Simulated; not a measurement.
# Al (Aluminum, Fm-3m): thermal expansion from first principles

How much does Aluminum expand with temperature?

Measurements to reproduce:
- volume expansion coefficient 69 1e-6/K and heat capacity C_P per formula unit 24.2 J/mol/K near room temperature (given in “High-Throughput Prediction of Finite-Temperature Properties using the Quasi-Harmonic Approximation”, 2016, arXiv:1603.06924)

Program: an electronic-structure code. Level of theory: DFT r2SCAN, scalar-relativistic, plane waves, PAW. Results are calculated unless marked as measured.

## Step 1: The starting structure

The structure is cubic, space group Fm-3m (No. 225). The conventional cell has a = 4.050 Å, b = 4.050 Å, c = 4.050 Å, α = 90.00°, β = 90.00°, γ = 90.00°. Nearest to Al lie 12 Al at 2.86 Å.

## Step 2: A first coarse run

A cheap single point shows whether the cell is a metal or an insulator and how far it is from rest; that sets the k-mesh and the occupations of what follows.

File input.yaml:

```yaml
crystal:
  lattice:
    - [0.0, 2.024805, 2.024805]
    - [2.024805, 0.0, 2.024805]
    - [2.024805, 2.024805, 0.0]
  atoms:
    - { symbol: Al, position: [0.0, 0.0, 0.0] }
kpoints:
  mp_grid: { grid: [8, 8, 8] }
hamiltonian:
  xc: r2scan
scf:
  occupations: { method: gaussian, width: 0.1 }
output:
  forces: true
  stress: true
  eigenvalues: true
```

Launch:

```console
$ dft run input.yaml --threads 4 --pin off --max-ram 16384MiB --backend cpu --events-out ev --progress --plain --runs-dir out
```

Numbers of over 12 decimals in the logs are rounded to 6 here.

The log of the run:

```text
Engine: dft, x86_64-unknown-linux-gnu
Pseudopotentials: kind: paw
Pseudopotential: Al, paw, valence charge 3, recommended cutoff 500 eV (meta_gga), Al.paw
Functional definition: r2SCAN
  parameter k0 = 0.174
  parameter k1 = 0.065
  parameter a1 = 4.9479
  exchange = r2scan_x(k0 = k0, k1 = k1, a1 = a1)
  correlation = r2scan_c
Crystal: 1 atoms, lattice volume = 16.603 Å³
Basis set: ecut = 500 eV, 411 PW (Γ), exchange–correlation on 96×96×96 points (64 copies of the dense FFT grid, shifted against one another)
Bands: 6, of which v1, the nominal top of the filled ones, is band 2 counted from 1 (1 counted from 0)
Symmetry: 48 space group operations
Space group: Fm-3m (ITA 225), of the structure as read, at distance tolerance 2.6e-5 Å
k-points: 29 of 512
Non-local potential: Al, projectors of the file, l = 0: 2, l = 1: 2, l = 2: 1
PAW form: soft (Blöchl's): semilocal exchange-correlation on the pseudo side does not see the compensation charge
PAW frozen core: Al, regenerated for the run's functional (the file was generated under x = pbe(κ = 0.804, μ = 0.219515), c = pbe(β = 0.066725))
PAW one-centre angular grid: Al, 302 points (default); XC on 160 Gauss nodes
Initial density: superposition of atomic densities (neutral atoms: chi_scale 0, normalization atom), corrected by the library's trained network
Initial wavefunctions: pseudopotential atomic-orbital guess
Functional: x = r2scan, c = r2scan; τ floored in thin density (d = 2e-4 eV/Å³)
SCF iter   1: F=—  HF=-540.388972 eV  |F-HF|=—  |Δ(HF+E_count)|=         —  Δρ=3.33e-3  dr2=2.02e-3  dr2_τ=4.17e-3  ethr=1.77e-3  ⟨swp⟩=4.7  Hψ=1511  notcnv=0
preconditioner: auto → none  [insulator: Δε(μ)=0.368 eV  Ē_g=14.061 eV  σ=0.100 eV  W_gap=0.58  n_scr=0 (ndim 8)  ℏωp=15.8 eV  f_vac=0.000  D(μ)=0.57/eV (n_scr^D=0)  ε∞_Penn≈2.3]
SCF iter   2: F=—  HF=-540.396672 eV  |F-HF|=—  |Δ(HF+E_count)|=   7.70e-3  Δρ=2.22e-3  dr2=9.02e-4  dr2_τ=2.47e-6  ethr=6.73e-5  ⟨swp⟩=2.0  Hψ=566  notcnv=0  defer=14
SCF iter   3: F=—  HF=-540.396616 eV  |F-HF|=—  |Δ(HF+E_count)|=   5.57e-5  Δρ=9.55e-4  dr2=1.61e-4  dr2_τ=4.67e-7  ethr=3.01e-5  ⟨swp⟩=1.0  Hψ=160  notcnv=0  defer=14
SCF iter   4: F=—  HF=-540.396612 eV  |F-HF|=—  |Δ(HF+E_count)|=   4.18e-6  Δρ=3.06e-4  dr2=1.59e-5  dr2_τ=2.39e-8  ethr=5.38e-6  ⟨swp⟩=1.0  Hψ=160  notcnv=0  defer=14
SCF iter   5: F=—  HF=-540.396612 eV  |F-HF|=—  |Δ(HF+E_count)|=   8.03e-8  Δρ=5.14e-5  dr2=4.36e-7  dr2_τ=5.43e-10  ethr=5.29e-7  ⟨swp⟩=1.0  Hψ=160  notcnv=0  defer=14
SCF iter   6: F=-540.396612 eV  HF=-540.396612 eV  |F-HF|=1.43e-9  |Δ(HF+E_count)|=   5.37e-8  Δρ=6.99e-6  dr2=8.47e-9  dr2_τ=1.17e-11  ethr=3.33e-9  ⟨swp⟩=5.5  Hψ=873  notcnv=0
SCF 1 converged in 6 iterations: F = -540.396612 eV  dr2 = 8.47e-9
  greatest PAW one-centre occupation: 0.436 electrons in one spin orbital (limit 2), on the Al atom at site 0 (counted from 0), in its partial waves of l = 0
SCF converged after 6 iterations
Free energy (F): -540.396612 eV
Harris-Foulkes:  -540.396612 eV  (|F-HF|=1.43e-9)
Internal energy: -540.393843 eV  (E = F + TS)
E sigma→0 (E₀):  -540.395227 eV
Entropy (-TS):   -0.002769 eV (-2.769 meV/atom)
Fermi energy:    7.953764 eV
--- Per-component energies (eV) ---
  E_band       = 9.654202
  E_kinetic    = 22.882896
  E_local      = 10.163662  (includes V_loc(G=0)·N_el)
  E_nonlocal   = 9.532611
  E_hartree    = 0.115599
  E_xc         = -36.618467
  E_vxc        = -31.027234  (∫ρ·V_xc dr)
  E_paw        = -473.046983  (= ΣΔE_a)
  E_vpaw       = -3.348849  (= ΣTr[D̂ρ^β])
  E_aug_tail   = -0.000001  (compensation charges beyond the density's cutoff)
  E_vtau       = 1.219930  (kinetic-family band-sum trace: ∫τ·v_τ [+ j·A + Jᵃ·Aᵃ] dr)
  E_ewald      = -73.363052
  E_core_change = -0.060108  (= ΣΔE_core)
  E_smearing   = -0.002769  (= −TS)
  E_closure    = 0.000000  (closes the sum)
  Σ components = -540.396612   (vs F -540.396612, Δ=0.00e0)
--- Forces (eV/Å), atoms counted from 1 ---
  atom   1  Al     0.00000000    -0.00000000    -0.00000000
  max |Σ_I F_I| component: 2.57e-34 eV/Å
--- Stress (GPa, compression-positive) ---
       -3.257785      -0.000000       0.000000
        0.000000      -3.257785       0.000000
        0.000000       0.000000      -3.257785
  P = ⅓ Tr σ = -3.2578 GPa (-32.578 kbar)
--- Band table (eV; the first three rows and the last of 29) ---
  k-point 0: bands = ["-3.8830", "21.1591", "21.1591", "21.1591", "23.0611", "23.0611"]
  k-point 1: bands = ["-3.4341", "16.7103", "20.2641", "20.2641", "23.5656", "24.6029"]
  k-point 2: bands = ["-2.0955", "11.5581", "19.4848", "19.4848", "23.1584", "23.5513"]
  k-point 28: bands = ["6.9679", "6.9679", "7.9599", "9.3888", "24.6081", "24.6081"]
```

It took 1.5 s on 4 threads of Intel Xeon Platinum 8559C (Emerald Rapids), shared host; peak memory 0.36 GiB; 1.9 s of CPU time.

The column dr2 measures how far the density is from self-consistency, as an energy; F and HF (Harris–Foulkes) agree once it is small.

This step gave:

- pressure: -3.258 GPa
- volume per atom: 16.60 Å³
- gap on the k-mesh: 0 eV

The start is under -3.3 GPa at this level and looks like a metal on this mesh.

## Step 3: Finding the static equilibrium

The vibrations must be taken about the equilibrium of this functional, not about the starting cell, so the structure is relaxed.

input.yaml, the sections that differ from step 2:

```yaml
kpoints:
  mp_grid: { grid: [18, 18, 18] }
output:
  forces: true
  stress: true
  eigenvalues: true
  write_density: true
  write_potential: true
  elf: true
  volumetric_format: npy
relax:
  adjacent_minimum: "off"
  f_tol: 0.005
  max_steps: 80
  cell: { stress_tol: 0.05 }
# crystal, hamiltonian, scf: as in step 2
```

The log of the run:

```text
[...]
Crystal: 1 atoms, lattice volume = 16.603 Å³
Basis set: ecut = 500 eV, 411 PW (Γ), exchange–correlation on 96×96×96 points (64 copies of the dense FFT grid, shifted against one another)
Bands: 6, of which v1, the nominal top of the filled ones, is band 2 counted from 1 (1 counted from 0)
Symmetry: 48 space group operations
[...]
k-points: 195 of 5832
[...]
SCF iter   1: F=—  HF=-540.393370 eV  |F-HF|=—  |Δ(HF+E_count)|=         —  Δρ=3.49e-3  dr2=2.30e-3  dr2_τ=4.17e-3  ethr=1.77e-3  ⟨swp⟩=4.8  Hψ=10111  notcnv=0
[...]
SCF iter   6: F=-540.401232 eV  HF=-540.401232 eV  |F-HF|=1.37e-9  |Δ(HF+E_count)|=   5.57e-8  Δρ=7.63e-6  dr2=9.84e-9  dr2_τ=1.33e-11  ethr=3.33e-9  ⟨swp⟩=8.6  Hψ=6797  notcnv=0
SCF 1 converged in 6 iterations: F = -540.401232 eV  dr2 = 9.84e-9
[...]
relax step   1: F+E_penalty+E_count = -540.40123167 eV  Δ(F+E_penalty+E_count) = +0.000e0 eV  max|allowed force component| = 0.000e0 eV/Å  Δτ_max = 0.0000 Å  P = -3.578 GPa  Ω = 16.603 Å³  (6 SCF iters, dr2 threshold 1.00e-7 eV, accepted)
Crystal: 1 atoms, lattice volume = 15.737 Å³
[...]
iter 1 solved again at ethr=7.60e-6 eV; its pass at ethr=3.10e-3 eV (dr2=2.28e-4 eV) is discarded
[...]
SCF iter   5: F=-540.408868 eV  HF=-540.408868 eV  |F-HF|=2.76e-10  |Δ(HF+E_count)|=   3.13e-8  Δρ=3.21e-6  dr2=1.39e-9  dr2_τ=3.32e-12  ethr=3.33e-9  ⟨swp⟩=7.2  Hψ=6532  notcnv=0
SCF 2 converged in 5 iterations: F = -540.408868 eV  dr2 = 1.39e-9
[...]
relax step   2: F+E_penalty+E_count = -540.40886814 eV  Δ(F+E_penalty+E_count) = -7.636e-3 eV  max|allowed force component| = 0.000e0 eV/Å  Δτ_max = 0.0000 Å  P = +0.993 GPa  Ω = 15.737 Å³  energy of the carried Pulay correction = +1.807e-5 eV  (5 SCF iters, dr2 threshold 1.00e-7 eV, accepted)
Crystal: 1 atoms, lattice volume = 15.918 Å³
[...]
SCF iter   4: F=-540.409372 eV  HF=-540.409372 eV  |F-HF|=3.33e-9  |Δ(HF+E_count)|=   2.02e-8  Δρ=1.13e-5  dr2=1.74e-8  dr2_τ=1.15e-10  ethr=3.33e-9  ⟨swp⟩=7.0  Hψ=5626  notcnv=0
SCF 3 converged in 4 iterations: F = -540.409372 eV  dr2 = 1.74e-8
relax step   3: F+E_penalty+E_count = -540.40937213 eV  Δ(F+E_penalty+E_count) = -5.040e-4 eV  max|allowed force component| = 0.000e0 eV/Å  Δτ_max = 0.0000 Å  P = -0.079 GPa  Ω = 15.918 Å³  energy of the carried Pulay correction = +1.422e-5 eV  (4 SCF iters, dr2 threshold 1.00e-7 eV, accepted)
[...]
relax step   4: F+E_penalty+E_count = -540.40937577 eV  Δ(F+E_penalty+E_count) = -3.637e-6 eV  max|allowed force component| = 0.000e0 eV/Å  Δτ_max = 0.0000 Å  P = -0.002 GPa  Ω = 15.904 Å³  energy of the carried Pulay correction = +1.451e-5 eV  (3 SCF iters, dr2 threshold 1.55e-8 eV, accepted)
[...]
SCF iter   3: F=-540.409358 eV  HF=-540.409358 eV  |F-HF|=8.87e-12  |Δ(HF+E_count)|=   3.49e-9  Δρ=1.68e-7  dr2=1.31e-12  dr2_τ=1.90e-13  ethr=1.00e-12  ⟨swp⟩=3.8  Hψ=4871  notcnv=0
SCF 5 converged in 3 iterations: F = -540.409358 eV  dr2 = 1.31e-12
relax step   5: F+E_penalty+E_count = -540.40935769 eV  Δ(F+E_penalty+E_count) = +1.807e-5 eV  max|allowed force component| = 0.000e0 eV/Å  Δτ_max = 0.0000 Å  P = +0.000 GPa  Ω = 15.904 Å³  stress off target by 1.85e-6 GPa  SCF on the basis re-selected at this cell (its energy is not comparable with the rows above)  (3 SCF iters)
basis re-selected at this cell: Δ(F+E_penalty+E_count) = +1.807e-5 eV, ΔP = +0.002 GPa vs the last step (what re-selecting the basis moved, of the pressure what is left beyond the Pulay correction that the steps carried, after the strain that the cell walked since its last selection, with what the two solves' SCF thresholds leave and, on support functions, any second-order correction that the steps lacked; it is no measure of the basis error at this ecutwfc). This SCF's stress stands 1.85e-6 GPa from its target on what of the cell is left free (relax.cell.stress_tol is 5.00e-2 GPa) and its largest allowed force component is 0.00e0 eV/Å (relax.f_tol is 5.00e-3 eV/Å): [rest of the remark cut]
SCF converged after 3 iterations
Free energy (F): -540.409358 eV
[...]
Internal energy: -540.406818 eV  (E = F + TS)
E sigma→0 (E₀):  -540.408088 eV
Entropy (-TS):   -0.002539 eV (-2.539 meV/atom)
Fermi energy:    8.365082 eV
[...]
--- Stress (GPa, compression-positive) ---
        0.000002      -0.000000       0.000000
        0.000000       0.000002       0.000000
        0.000000       0.000000       0.000002
  P = ⅓ Tr σ = 0.0000 GPa (0.000 kbar)
--- Band table (eV; the first three rows and the last of 195) ---
[...]
--- Relaxed structure (4 steps of the walk, 4 accepted, 1 SCFs on fresh bases) ---
  F+E_penalty+E_count = -540.40935769 eV   max|allowed force component| = 0.000e0 eV/Å   (the final SCF, on the basis selected at the relaxed cell)
  cell:  # Å, volume = 15.9043 Å³
    - [0, 1.996003, 1.996003]
    - [1.996003, 0, 1.996003]
    - [1.996003, 1.996003, 0]
  atoms:
    - { symbol: Al, position: [0.0, 0.0, 0.0] }
```

Elapsed: 3.9 s, on 4 threads; peak memory 0.43 GiB.

Step by step:

```
step  energy less that of the first step (eV)  largest force component (eV/Å)  pressure (GPa)  volume (Å³)
   1                                   0.0000                          0.0000           -3.58        16.60
   2                                  -0.0076                          0.0000            0.99        15.74
   3                                  -0.0081                          0.0000           -0.08        15.92
   4                                  -0.0081                          0.0000            0.00        15.90
  5*                                  -0.0081                          0.0000            0.00        15.90
```

Relaxation steps marked * repeat the geometry before them on a plane-wave basis chosen anew for their cell, so energy and pressure can jump there.

```
conventional cell, symmetrised  before  after  change
                         a (Å)   4.050  3.992  -1.4 %
                         b (Å)   4.050  3.992  -1.4 %
                         c (Å)   4.050  3.992  -1.4 %
              volume (Å³/atom)   16.60  15.90  -4.2 %
```

The relaxed structure:

```
Al
1.0
     0.00000    1.99600    1.99600
     1.99600    0.00000    1.99600
     1.99600    1.99600    0.00000
Al
1
Direct
  0.00000 0.00000 0.00000
```

Numbers from this step:

```yaml
pressure: 1.85e-6 GPa
volume_per_atom: 15.90 Å³
```

ELF in the ac plane of the conventional cell at fractional y = 0.000, with atoms of Al within 0.2 Å of it. It is the smooth field of the valence electrons, not physical close to the nuclei.

Ten even steps from '_' (0.05) to '@' (0.62), each cell a mean:
```
____::####++==--==**##++..__
__::**%%%%**++++**##%%%%==..
==**@@@@@@%%######%%@@@@%%++
##%%@@@@@@%%##**##@@@@@@%%##
****##@@@@**::..--##@@%%##**
==++**%%**::______--####**==
--==**##==________..**##++--
--==**##++..______::####++==
++**##%%%%==..__::**%%%%**++
####%%@@@@%%++==**@@@@@@%%##
**##@@@@@@%%####%%@@@@@@%%##
..--##@@%%##******##@@@@**::
____--####**====++**%%**::__
____..**##++----==**##==____
```
Columns run along a (4.0 Å), rows up along c (4.0 Å), edges of the conventional cell, whose origin can differ from the input's. Atoms in or near the plane, at fractional coordinates: Al at (0.00, 0.00), Al at (0.50, 0.50).

Valence density in the ac plane of the conventional cell at fractional y = 0.000, with atoms of Al within 0.2 Å of it. It is the smooth field of the valence electrons, not physical close to the nuclei.

Ten even steps from '_' (0.06 e/Å³) to '@' (0.22 e/Å³), each cell a mean:
```
__..++%%##**====++**%%##--__
::==%%@@%%****++**##@@@@**--
##%%@@@@@@%%######%%@@@@@@##
%%%%@@@@@@@@%%%%@@@@@@@@@@%%
****##@@@@%%++==**@@@@%%##**
++++**%%%%==..__::**@@##**++
==++**%%##::______==%%##++==
==++**%%##--____..++%%##**==
++**##@@@@**--::==%%@@%%****
####%%@@@@@@####%%@@@@@@%%##
%%@@@@@@@@@@%%%%%%@@@@@@@@%%
==**@@@@%%##******##@@@@%%++
__::**@@##**++++++**%%%%==..
____==%%##++====++**%%##::__
```
Columns run along a (4.0 Å), rows up along c (4.0 Å), edges of the conventional cell, whose origin can differ from the input's. Atoms in or near the plane, at fractional coordinates: Al at (0.00, 0.00), Al at (0.50, 0.50).

Electrostatic potential energy in the ac plane of the conventional cell at fractional y = 0.000, with atoms of Al within 0.2 Å of it. With pseudopotentials it is smooth inside the atoms' cores, unlike the true potential.

Ten even steps from '_' (-9 eV) to '@' (10 eV), each cell a mean:
```
++::__--##@@@@@@@@%%**..__==
..__..++%%@@@@@@@@%%##--____
__::==##%%%%####%%%%%%**--..
****##%%##++----==**##%%##**
%%%%%%##==..______::**%%%%%%
@@@@%%**::__::--..__==%%@@@@
@@@@%%**__..++**--__--##@@@@
@@@@%%**..__==++::__--##@@@@
@@@@%%##--____..__..++%%@@@@
##%%%%%%**--..__::==##%%%%##
--==**##%%##******##%%##++--
____::**%%%%%%%%%%%%##==..__
--..__==%%@@@@@@@@%%**::__::
**--__--##@@@@@@@@%%**__..++
```
Columns run along a (4.0 Å; values clipped at the 3rd and 97th percentile), rows up along c (4.0 Å), edges of the conventional cell, whose origin can differ from the input's. Atoms in or near the plane, at fractional coordinates: Al at (0.00, 0.00), Al at (0.50, 0.50).

The relaxation ends with a pressure of 0.00 GPa.

## Step 4: Relaxing to small residual forces and stress

The thresholds are tightened for a last relaxation ahead of the phonons, and where mesh or smearing change with them the cell follows.

File input.yaml:

```yaml
crystal:
  lattice:
    - [0.0, 1.9960030756, 1.9960030756]
    - [1.9960030756, 0.0, 1.9960030756]
    - [1.9960030756, 1.9960030756, 0.0]
  atoms:
    - { symbol: Al, position: [0.0, 0.0, 0.0] }
kpoints:
  mp_grid: { grid: [20, 20, 20] }
hamiltonian:
  xc: r2scan
scf:
  occupations: { method: methfessel_paxton, width: 0.2 }
output:
  forces: true
  stress: true
  eigenvalues: true
relax:
  adjacent_minimum: "off"
  f_tol: 0.001
  max_steps: 60
  cell: { stress_tol: 0.01 }
```

The log of the run:

```text
[...]
Crystal: 1 atoms, lattice volume = 15.904 Å³
Basis set: ecut = 500 eV, 411 PW (Γ), exchange–correlation on 96×96×96 points (64 copies of the dense FFT grid, shifted against one another)
Bands: 6, of which v1, the nominal top of the filled ones, is band 2 counted from 1 (1 counted from 0)
Symmetry: 48 space group operations
[...]
k-points: 256 of 8000
[...]
-0.000000       0.003439      -0.000000
        0.000000       0.000000       0.003439
  P = ⅓ Tr σ = 0.0034 GPa (0.034 kbar)
--- Band table (eV; the first three rows and the last of 256) ---
[...]
--- Relaxed structure (2 steps of the walk, 2 accepted, 1 SCFs on fresh bases) ---
[...]
cell:  # Å, volume = 15.9001 Å³
    - [0, 1.995827, 1.995827]
    - [1.995827, 0, 1.995827]
    - [1.995827, 1.995827, 0]
  atoms:
    - { symbol: Al, position: [0.0, 0.0, 0.0] }
[key lines of the parts left out:]
SCF converged after 3 iterations
Free energy (F): -540.410854 eV
Fermi energy:    8.413185 eV
```

The job ended after 2 s (4 threads; peak memory 0.44 GiB).

Little changed from the start: no atom moved by 0.005 Å and no cell edge by 0.1 %.

This step gave:

```
pressure : 0.003439 GPa
```

The residual pressure is 0.0034 GPa, small enough for phonons.

(Part 1 of 2 ends here.)

[Logs are printed without paths, hosts, clocks, repeated set-up lines and the standing remarks that a program may print on its own settings, such as how far it seeks lower states.]

[Hosts, paths, dates, database ids (printed as entryN), source tags and the programs' standing remarks are cut or masked in the printed files.]

[A step with changed settings may run another functional than the one named; its input shows which.]
